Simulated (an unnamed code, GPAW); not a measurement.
# Accuracy in the optics of AlBiS3 (model structure), part 2 of 2

Aim: to see which settings the spectrum of AlBiS3 (model structure) depends on. The cell was made here by substitution or stacking, whether or not such a phase is known. It was built so: All Fe replaced by Al and O replaced by S in the R-3m structure of FeBiO3. The cell is first relaxed with the unnamed code.

GPAW 26.7.0; DFT, RPBE, plane-wave PAW (GPAW data sets), scalar-relativistic, RPA, optical limit.

So far. Step 3 (Ground state): There are states at the Fermi level within the smearing, so the occupations stay smeared and the carriers get a Drude term.

### 7. A changed input

In this try the input is made faulty on purpose, to show what that does.

File df.py:

```python
from gpaw.response.df import DielectricFunction

df = DielectricFunction('full.gpw', frequencies={'type': 'nonlinear', 'domega0': 0.03, 'omega2': 8},
                        ecut=80,
                        eta=0.1,
                        nbands=19,
                        rate=0.05,
                        txt='df.txt')
for direction in ['x']:
    df.get_dielectric_function(xc='RPA', direction=direction, filename=f'df_{direction}.csv')
```

Run with:

```bash
$ OMP_NUM_THREADS=1 python df.py
```

The log of the run:

```text
Using integrator: PointIntegrator
NonLinearFrequencyDescriptor(from 0.000 to 27.118 eV, 377 points)
Nonperiodic BCs:  [False False False]
Using integrator: PointIntegrator
NonLinearFrequencyDescriptor(from 0.000 to 27.118 eV, 377 points)
Nonperiodic BCs:  [False False False]
Using integrator: PointIntegrator

Calculating chi0 body with:
    Ground state adapter containing:
    Number of spins: 1
    Number of kpoints: 512
    Number of irreducible kpoints: 150
    Number of completely occupied states: 15
    Number of partially occupied states: 19

    Linear response parametrization:
    q_c: [0.0, 0.0, 0.0]
    Number of frequency points: 377
    Planewave cutoff: 80.0
    Number of bands: 19
    Number of planewaves: 171
    Broadening (eta): 0.1

Integrating chi0 body.

Symmetries of q_c:
    Direct symmetries (Uq -> q): 4
    Indirect symmetries (TUq -> q): 0
In total 4 allowed symmetries.

150 groups of equivalent kpoints. 70.703125% reduction.

Integral kind: spectral function

Calculating chi0 optical extensions with:
    Ground state adapter containing:
    Number of spins: 1
    Number of kpoints: 512
    Number of irreducible kpoints: 150
    Number of completely occupied states: 15
    Number of partially occupied states: 19

    Linear response parametrization:
    Number of frequency points: 377
    Planewave cutoff: 80.0
    Number of bands: 19
    Number of planewaves: 171
    Broadening (eta): 0.1
Integrating chi0 head and wings.

Symmetries of q_c:
    Direct symmetries (Uq -> q): 4
    Indirect symmetries (TUq -> q): 0
In total 4 allowed symmetries.

150 groups of equivalent kpoints. 70.703125% reduction.

Integral kind: spectral function wings

Calculating drude chi0 with:
    Number of frequency points:377
    Plasma frequency decay rate: 0.05 eV

    Ground state adapter containing:
    Number of spins: 1
    Number of kpoints: 512
    Number of irreducible kpoints: 150
    Number of completely occupied states: 15
    Number of partially occupied states: 19

Symmetries of q_c:
    Direct symmetries (Uq -> q): 4
    Indirect symmetries (TUq -> q): 0
In total 4 allowed symmetries.

150 groups of equivalent kpoints. 70.703125% reduction.

Integral kind: intraband
Plasma frequency:
[[3.7+0.j   0. +0.j   0. +0.j  ]
 [0. +0.j   3.7+0.j   0. +0.02j]
 [0. +0.j   0. +0.02j 3.7+0.j  ]]
```

The run finished. A setting was moved off its sound value on purpose, so it serves as a test and not as the result.

The fault put into the input: too few bands in the response.

The base run's input doesn't have this fault.

The Im ε has structure finer than the step of the table below, so its rows give means over 0.5 eV, whole bins alone (the curve runs from 0.305 to 20.2 eV). Peaks (eV: height): sound run 1.18: 14.4, 1.52: 14.6, 1.84: 15.2, 2.78: 17.0, 6.87: 8.56; this run 1.18: 13.5, 1.52: 13.2, 1.80: 13.7.

The runs together. The Im ε by photon energy; means over each step:

| photon energy (eV) | sound run | this run |
| --- | --- | --- |
| 1.0 | 13.0 | 12.4 |
| 1.5 | 12.8 | 11.6 |
| 2.0 | 14.0 | 12.1 |
| 2.5 | 15.8 | 11.3 |
| 3.0 | 13.8 | 6.49 |
| 3.5 | 11.0 | 4.06 |
| 4.0 | 6.92 | 1.54 |
| 4.5 | 6.22 | 0.962 |
| 5.0 | 3.38 | 0.510 |
| 5.5 | 2.79 | 0.434 |
| 6.0 | 3.55 | 0.402 |
| 6.5 | 5.37 | 0.507 |
| 7.0 | 7.12 | 0.183 |
| 7.5 | 4.69 | 0.0609 |
| 8.0 | 4.51 | 0.0529 |
| 8.5 | 4.50 | 0.0311 |
| 9.0 | 3.07 | 0.0249 |
| 9.5 | 2.59 | 0.0207 |
| 10.0 | 2.33 | 0.0236 |
| 10.5 | 1.92 | 0.0680 |
| 11.0 | 1.97 | 0.136 |
| 11.5 | 1.85 | 0.285 |
| 12.0 | 1.61 | 0.230 |
| 12.5 | 1.45 | 0.181 |
| 13.0 | 1.61 | 0.118 |
| 13.5 | 1.52 | 0.0793 |
| 14.0 | 1.14 | 0.0516 |
| 14.5 | 1.02 | 0.0300 |
| 15.0 | 0.826 | 0.0219 |
| 15.5 | 0.685 | 0.0134 |
| 16.0 | 0.643 | 0.00514 |
| 16.5 | 0.601 | 0.00392 |
| 17.0 | 0.568 | 0.00333 |
| 17.5 | 0.469 | 0.00293 |
| 18.0 | 0.445 | 0.00263 |
| 18.5 | 0.411 | 0.00240 |
| 19.0 | 0.383 | 0.00221 |
| 19.5 | 0.341 | 0.00207 |

### 8. Local-field cutoff, 130 eV

The size of the dielectric matrix is changed.

File df.py:

```python
from gpaw.response.df import DielectricFunction

df = DielectricFunction('full.gpw', frequencies={'type': 'nonlinear', 'domega0': 0.03, 'omega2': 8},
                        ecut=130,
                        eta=0.1,
                        nbands=53,
                        rate=0.05,
                        txt='df.txt')
for direction in ['z']:
    df.get_dielectric_function(xc='RPA', direction=direction, filename=f'df_{direction}.csv')
```

Run with:

```bash
$ OMP_NUM_THREADS=1 python df.py
```

The log of the run:

```text
Using integrator: PointIntegrator
NonLinearFrequencyDescriptor(from 0.000 to 46.548 eV, 456 points)
Nonperiodic BCs:  [False False False]
Using integrator: PointIntegrator
NonLinearFrequencyDescriptor(from 0.000 to 46.548 eV, 456 points)
Nonperiodic BCs:  [False False False]
Using integrator: PointIntegrator

Calculating chi0 body with:
    Ground state adapter containing:
    Number of spins: 1
    Number of kpoints: 512
    Number of irreducible kpoints: 150
    Number of completely occupied states: 15
    Number of partially occupied states: 19

[...]
Integral kind: spectral function wings

Calculating drude chi0 with:
    Number of frequency points:456
    Plasma frequency decay rate: 0.05 eV

    Ground state adapter containing:
    Number of spins: 1
    Number of kpoints: 512
    Number of irreducible kpoints: 150
    Number of completely occupied states: 15
    Number of partially occupied states: 19

Symmetries of q_c:
    Direct symmetries (Uq -> q): 4
    Indirect symmetries (TUq -> q): 0
In total 4 allowed symmetries.

150 groups of equivalent kpoints. 70.703125% reduction.

Integral kind: intraband
Plasma frequency:
[[3.7+0.j   0. +0.j   0. +0.j  ]
 [0. +0.j   3.7+0.j   0. +0.02j]
 [0. +0.j   0. +0.02j 3.7+0.j  ]]
```

The Im ε has structure finer than the step of the table below, so its rows give means over 0.5 eV, whole bins alone (the curve runs from 0.305 to 20.2 eV). Peaks (eV: height): base run 1.18: 14.4, 1.52: 14.6, 1.84: 15.2, 2.78: 17.0, 6.87: 8.56; local-field cutoff, 130 eV 1.18: 14.3, 1.52: 14.6, 1.84: 15.2, 2.78: 17.0, 6.87: 8.55.

The runs together. Im ε against photon energy; means over each step:

| photon energy (eV) | base run | local-field cutoff, 130 eV |
| --- | --- | --- |
| 1.0 | 13.0 | 13.0 |
| 1.5 | 12.8 | 12.8 |
| 2.0 | 14.0 | 14.0 |
| 2.5 | 15.8 | 15.8 |
| 3.0 | 13.8 | 13.8 |
| 3.5 | 11.0 | 11.0 |
| 4.0 | 6.92 | 6.91 |
| 4.5 | 6.22 | 6.21 |
| 5.0 | 3.38 | 3.38 |
| 5.5 | 2.79 | 2.79 |
| 6.0 | 3.55 | 3.54 |
| 6.5 | 5.37 | 5.37 |
| 7.0 | 7.12 | 7.12 |
| 7.5 | 4.69 | 4.69 |
| 8.0 | 4.51 | 4.50 |
| 8.5 | 4.50 | 4.50 |
| 9.0 | 3.07 | 3.07 |
| 9.5 | 2.59 | 2.59 |
| 10.0 | 2.33 | 2.33 |
| 10.5 | 1.92 | 1.92 |
| 11.0 | 1.97 | 1.97 |
| 11.5 | 1.85 | 1.85 |
| 12.0 | 1.61 | 1.61 |
| 12.5 | 1.45 | 1.45 |
| 13.0 | 1.61 | 1.60 |
| 13.5 | 1.52 | 1.53 |
| 14.0 | 1.14 | 1.15 |
| 14.5 | 1.02 | 1.03 |
| 15.0 | 0.827 | 0.829 |
| 15.5 | 0.685 | 0.686 |
| 16.0 | 0.643 | 0.642 |
| 16.5 | 0.601 | 0.601 |
| 17.0 | 0.568 | 0.569 |
| 17.5 | 0.469 | 0.469 |
| 18.0 | 0.445 | 0.445 |
| 18.5 | 0.411 | 0.413 |
| 19.0 | 0.383 | 0.385 |
| 19.5 | 0.341 | 0.342 |

### 9. Summary of results

What this shows: The carriers' damping of 0.05 eV is typed, not computed; it shapes the response at the lowest energies. Spin-orbit coupling is left out although heavy atoms are present. The curves end at 20 eV, about where the summed bands run out. GPAW's carrier term has the form −ωp²/(ω + i·rate)², which damps like twice the rate and fails at low energy, so the curves leave the lowest energies out. In the base run the sum runs over mesh points 0.17 Å⁻¹ apart with no interpolation, so peaks are partly noise of the mesh, and the Drude plasma energy, a sum over the Fermi surface, isn't converged.

[Machine, clock and banner lines and Python warnings are left out of the logs.]

[Logs are printed without paths, hosts, clocks, repeated set-up lines and the standing remarks that a program may print on its own settings, such as how far it seeks lower states.]

[Hosts, paths, dates, database ids (printed as entryN), source tags and the programs' standing remarks are cut or masked in the printed files.]
